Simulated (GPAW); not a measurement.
# TePb: what the settings do to the optical spectrum

How far do the settings move the optical read-outs of TePb?

Method: DFT, LDA, plane-wave PAW (GPAW data sets), scalar-relativistic, RPA, optical limit, in GPAW 26.7.0.

This is a report of a sequence of runs, with most program output left out.

## (1) The structure

It takes space group Fm-3m (No. 225, cubic). The conventional cell has a = 6.462 Å, b = 6.462 Å, c = 6.462 Å, α = 90.00°, β = 90.00°, γ = 90.00°. Nearest to Pb lie 6 Te at 3.23 Å. Te has 6 Pb at 3.23 Å nearest. Farther neighbours and most contacts between anions are not listed.

As a file:

```
Pb Te
1.0
     0.00000    3.23100    3.23100
     3.23100    0.00000    3.23100
     3.23100    3.23100    0.00000
Pb Te
1 1
Direct
  0.00000 0.00000 0.00000
  0.50000 0.50000 0.50000
```

## (2) Bands for the response

At the fixed density, many empty bands are solved on the mesh of the response, since the spectrum sums over them.

This step: DFT, LDA, plane-wave PAW (GPAW data sets), scalar-relativistic, bands at fixed density (GPAW 26.7.0).

nscf.py reads:

```python
from ase.dft.bandgap import bandgap
from gpaw import GPAW, FermiDirac

calc = GPAW('gs.gpw').fixed_density(kpts={'size': (9, 9, 9), 'gamma': True}, nbands=66, convergence={'bands': 60},
                                    occupations=FermiDirac(0.001), txt='nscf.txt')
print('gap (eV)', bandgap(calc, output=None)[0])
print('direct gap (eV)', bandgap(calc, direct=True, output=None)[0])
print('top band over the Fermi level (eV)', min(calc.get_eigenvalues(kpt=k)[59] for k in range(len(calc.get_ibz_k_points()))) - calc.get_fermi_level())
calc.write('full.gpw', mode='all')
```

Launch:

```bash
$ OMP_NUM_THREADS=1 python nscf.py
```

Wall time 2.2 min (1 thread of Arm Neoverse V1, shared host); peak memory 0.22 GiB.

This step gave:

| Quantity | Value |
| --- | --- |
| gap on the k-mesh | 0.8111 eV |
| direct gap on the mesh | 0.8111 eV |

## (3) Dielectric function, RPA

Transitions between filled and empty bands, summed over the zone, give the optical response, so mesh, band count and broadening shape it.

The induced potential is part of this response.

This step: DFT, LDA, plane-wave PAW (GPAW data sets), scalar-relativistic, RPA, optical limit (GPAW 26.7.0).

df.py reads:

```python
from gpaw.response.df import DielectricFunction

df = DielectricFunction('full.gpw', frequencies={'type': 'nonlinear', 'domega0': 0.03, 'omega2': 8},
                        ecut=50,
                        eta=0.15,
                        nbands=60,
                        txt='df.txt')
for direction in ['x']:
    df.get_dielectric_function(xc='RPA', direction=direction, filename=f'df_{direction}.csv')
```

Launch:

```bash
$ OMP_NUM_THREADS=1 python df.py
```

The job ended after 16 s (1 thread; peak memory 0.31 GiB).

Numbers from this step:

| Item | Value |
| --- | --- |
| electronic dielectric constant ε∞, mean over x, y and z (by symmetry where fewer were run) | 29.16 |

Sum at mesh points, not converged in k; values under the direct gap are tails of Lorentzian lines. Im ε, E ∥ x against photon energy; read off at these points:

```
photon energy (eV)  Im ε, E ∥ x
              0.00            0
              0.50         1.56
              1.00         6.77
              1.50         31.4
              1.80         69.0
              2.00         52.8
              2.50         27.2
              3.00         10.8
              3.50         6.97
              4.00         3.70
              4.50         2.76
              5.00         1.82
              5.50         2.11
              6.00         2.88
              6.50         2.98
              7.00         3.82
              7.50         3.03
              8.00         2.19
              8.50         1.55
              9.00         1.57
              9.50         1.05
             10.00         1.34
             10.50        0.984
             11.00         1.04
             11.50        0.763
             12.00        0.708
             12.50        0.575
             13.00        0.467
             13.50        0.563
```

The Im ε, E ∥ x has its highest peak at 1.80 eV. 

## (4) Scissors of 0.4 eV

A scissors shift moves all empty bands up rigidly, as a cheap stand-in for the quasiparticle correction.

df.py, as its differences from that of step 3:

```diff
@@ -6,2 +6,3 @@
                         nbands=60,
+                        eshift=0.4,
                         txt='df.txt')
```

Launch:

```bash
$ OMP_NUM_THREADS=1 python df.py
```

Run time: 19 s. Hardware: 1 thread; peak memory 0.31 GiB.

Read-outs, printed or worked out from the files:

- electronic dielectric constant ε∞, mean over x, y and z (by symmetry where fewer were run): 24.51

The runs together. The Im ε by photon energy; read off at these points:

```
photon energy (eV)  base run  scissors of 0.4 eV
              0.00         0                   0
              0.50      1.56               0.746
              1.00      6.77                2.38
              1.50      31.4                10.5
              1.80      69.0                24.9
              2.00      52.8                44.6
              2.21      49.0                69.6
              2.50      27.2                49.8
              3.00      10.8                22.0
              3.50      6.97                10.3
              4.00      3.70                6.62
              4.50      2.76                3.97
              5.00      1.82                2.53
              5.50      2.11                1.90
              6.00      2.88                2.25
              6.50      2.98                3.27
              7.00      3.82                3.19
              7.50      3.03                3.78
              8.00      2.19                2.65
              8.50      1.55                2.05
              9.00      1.57                1.57
              9.50      1.05                1.54
             10.00      1.34                1.12
             10.50     0.984                1.25
             11.00      1.04               0.985
             11.50     0.763               0.929
             12.00     0.708               0.716
             12.50     0.575               0.759
             13.00     0.467               0.560
             13.50     0.563               0.457
```

ε∞ goes from 29.2 to 24.5, at about the same cost with the bands' step included (this step alone took 19 s, against 16 s).

The Im ε (base run) has its highest peak at 1.80 eV. 

## (5) Scissors of 0.8 eV

df.py, as its differences from that of step 4:

```diff
@@ -6,3 +6,3 @@
                         nbands=60,
-                        eshift=0.4,
+                        eshift=0.8,
                         txt='df.txt')
```

Launch:

```bash
$ OMP_NUM_THREADS=1 python df.py
```

Run time: 18 s. Hardware: 1 thread; peak memory 0.31 GiB.

This step gave:

| Item | Value |
| --- | --- |
| electronic dielectric constant ε∞, mean over x, y and z (by symmetry where fewer were run) | 21.27 |
| main peak of Im epsilon, first axis | 2.620 eV |

The runs together. Table of Im ε by photon energy; read off at these points:

```
photon energy (eV)  base run  scissors of 0.8 eV
              0.00         0                   0
              0.50      1.56               0.432
              1.00      6.77                1.13
              1.50      31.4                3.28
              1.80      69.0                7.08
              2.00      52.8                16.7
              2.50      27.2                57.7
              2.62      20.8                70.2
              3.00      10.8                49.7
              3.50      6.97                16.9
              4.00      3.70                9.67
              4.50      2.76                5.61
              5.00      1.82                3.85
              5.50      2.11                2.33
              6.00      2.88                2.12
              6.50      2.98                2.61
              7.00      3.82                3.53
              7.50      3.03                3.57
              8.00      2.19                3.55
              8.50      1.55                2.34
              9.00      1.57                1.81
              9.50      1.05                1.62
             10.00      1.34                1.47
             10.50     0.984                1.25
             11.00      1.04                1.20
             11.50     0.763                1.07
             12.00     0.708               0.839
             12.50     0.575               0.676
             13.00     0.467               0.790
             13.50     0.563               0.579
```

ε∞ goes from 29.2 to 21.3, at about the same cost with the bands' step included (this step alone took 18 s, against 16 s).

The Im ε (base run) has its highest peak at 1.80 eV. 

## (6) Scissors of 1.2 eV

df.py, as its differences from that of step 5:

```diff
@@ -6,3 +6,3 @@
                         nbands=60,
-                        eshift=0.8,
+                        eshift=1.2,
                         txt='df.txt')
```

Launch:

```bash
$ OMP_NUM_THREADS=1 python df.py
```

Wall time 15 s (1 thread); peak memory 0.31 GiB.

This step gave:

| Item | Value |
| --- | --- |
| electronic dielectric constant ε∞, mean over x, y and z (by symmetry where fewer were run) | 18.83 |
| main peak of Im epsilon, first axis | 3.019 eV |

The runs together. Table of Im ε by photon energy; read off at these points:

```
photon energy (eV)  base run  scissors of 1.2 eV
              0.00         0                   0
              0.50      1.56               0.276
              1.00      6.77               0.663
              1.50      31.4                1.44
              1.80      69.0                2.59
              2.00      52.8                4.36
              2.50      27.2                22.4
              3.00      10.8                69.5
              3.50      6.97                42.9
              4.00      3.70                13.5
              4.50      2.76                8.60
              5.00      1.82                4.64
              5.50      2.11                3.35
              6.00      2.88                2.15
              6.50      2.98                2.18
              7.00      3.82                2.88
              7.50      3.03                3.47
              8.00      2.19                3.67
              8.50      1.55                3.38
              9.00      1.57                2.15
              9.50      1.05                1.65
             10.00      1.34                1.69
             10.50     0.984                1.31
             11.00      1.04                1.40
             11.50     0.763                1.18
             12.00     0.708                1.18
             12.50     0.575               0.782
             13.00     0.467               0.695
             13.50     0.563               0.768
```

ε∞ goes from 29.2 to 18.8, at about the same cost with the bands' step included (this step alone took 15 s, against 16 s).

The Im ε (base run) has its highest peak at 1.80 eV. 

## (7) Scissors of 1.6 eV

The gap is opened by hand; the transitions move up and the static response falls.

df.py, as its differences from that of step 6:

```diff
@@ -6,3 +6,3 @@
                         nbands=60,
-                        eshift=1.2,
+                        eshift=1.6,
                         txt='df.txt')
```

Launch:

```bash
$ OMP_NUM_THREADS=1 python df.py
```

Run time: 15 s. Hardware: 1 thread; peak memory 0.31 GiB.

Read-outs, printed or worked out from the files:

| Item | Value |
| --- | --- |
| electronic dielectric constant ε∞, mean over x, y and z (by symmetry where fewer were run) | 16.95 |
| main peak of Im epsilon, first axis | 3.420 eV |

The runs together. The Im ε by photon energy; read off at these points:

```
photon energy (eV)  base run  scissors of 1.6 eV
              0.00         0                   0
              0.50      1.56               0.188
              1.00      6.77               0.431
              1.50      31.4               0.837
              1.80      69.0                1.28
              2.00      52.8                1.76
              2.50      27.2                5.45
              3.00      10.8                25.3
              3.43      7.25                70.3
              3.50      6.97                64.7
              4.00      3.70                35.2
              4.50      2.76                12.0
              5.00      1.82                7.69
              5.50      2.11                4.03
              6.00      2.88                3.10
              6.50      2.98                2.03
              7.00      3.82                2.15
              7.50      3.03                2.85
              8.00      2.19                3.22
              8.50      1.55                3.79
              9.00      1.57                3.33
              9.50      1.05                2.18
             10.00      1.34                1.61
             10.50     0.984                1.68
             11.00      1.04                1.16
             11.50     0.763                1.47
             12.00     0.708                1.12
             12.50     0.575                1.19
             13.00     0.467               0.795
             13.50     0.563               0.720
```

ε∞ goes from 29.2 to 17.0, at about the same cost with the bands' step included (this step alone took 15 s, against 16 s).

The Im ε (base run) has its highest peak at 1.80 eV. 

## (8) Scissors of 2 eV

df.py, as its differences from that of step 7:

```diff
@@ -6,3 +6,3 @@
                         nbands=60,
-                        eshift=1.6,
+                        eshift=2.0,
                         txt='df.txt')
```

Launch:

```bash
$ OMP_NUM_THREADS=1 python df.py
```

Wall time 15 s (1 thread); peak memory 0.31 GiB.

This step gave:

- electronic dielectric constant ε∞, mean over x, y and z (by symmetry where fewer were run): 15.44
- main peak of Im epsilon, first axis: 3.821 eV

The runs together. Im ε against photon energy; read off at these points:

```
photon energy (eV)  base run  scissors of 2 eV
              0.00         0                 0
              0.50      1.56             0.135
              1.00      6.77             0.300
              1.50      31.4             0.545
              1.80      69.0             0.776
              2.00      52.8             0.997
              2.50      27.2              2.16
              3.00      10.8              7.25
              3.50      6.97              32.1
              3.81      4.40              69.9
              4.00      3.70              53.8
              4.50      2.76              27.8
              5.00      1.82              11.2
              5.50      2.11              7.23
              6.00      2.88              3.89
              6.50      2.98              2.90
              7.00      3.82              1.92
              7.50      3.03              2.20
              8.00      2.19              2.98
              8.50      1.55              3.07
              9.00      1.57              3.92
              9.50      1.05              3.12
             10.00      1.34              2.26
             10.50     0.984              1.61
             11.00      1.04              1.63
             11.50     0.763              1.10
             12.00     0.708              1.39
             12.50     0.575              1.03
             13.00     0.467              1.08
             13.50     0.563             0.800
```

ε∞ goes from 29.2 to 15.4, at about the same cost with the bands' step included (this step alone took 15 s, against 16 s).

The Im ε (base run) has its highest peak at 1.80 eV. 

## (9) Cost and result

Times include the step that made the bands; memory is that of the last step alone.

Times are for 1 thread of Arm Neoverse V1, shared host. Results by setting:

```
no.                       run  electronic dielectric constant ε∞, mean over x, y and z (by symmetry where fewer were run)     time  memory (GiB)
  1  dielectric function, RPA                                                                                       29.16  2.5 min          0.31
  2        scissors of 0.4 eV                                                                                       24.51  2.5 min          0.31
  3        scissors of 0.8 eV                                                                                       21.27  2.5 min          0.31
  4        scissors of 1.2 eV                                                                                       18.83  2.5 min          0.31
  5        scissors of 1.6 eV                                                                                       16.95  2.5 min          0.31
  6          scissors of 2 eV                                                                                       15.44  2.5 min          0.31
```

## (10) Outcome

| Quantity | Value |
| --- | --- |
| electronic dielectric constant ε∞, mean over x, y and z (by symmetry where fewer were run) (RPA) | 29.2 |

**Reading.** ε∞ moves most in “scissors of 2 eV” (-47 %), “scissors of 1.6 eV” (-42 %) and “scissors of 1.2 eV” (-35 %). On the mesh the gap is 0.81 eV and the least direct gap 0.81 eV. Across the runs of step 9 the electronic dielectric constant ε∞, mean over x, y and z (by symmetry where fewer were run) runs from 15.4 (scissors of 2 eV) to 29.2 (dielectric function, RPA). Excitons and phonon-assisted transitions are missing; LDA gaps are as a rule too small, which pulls the onset down and ε∞ up, while the missing spin-orbit coupling works the other way with such heavy atoms. Spin-orbit coupling is left out although heavy atoms are present. In the base run the sum runs over mesh points 0.19 Å⁻¹ apart with no interpolation, so peaks are partly noise of the mesh; over so small a direct gap single mesh points weigh heavily, so ε∞, n and their changes from run to run can be far off.

[Machine, clock and banner lines and Python warnings are left out of the logs.]

[Logs are printed without paths, hosts, clocks, repeated set-up lines and the standing remarks that a program may print on its own settings, such as how far it seeks lower states.]

[Hosts, paths, dates, database ids (printed as entryN), source tags and the programs' standing remarks are cut or masked in the printed files.]
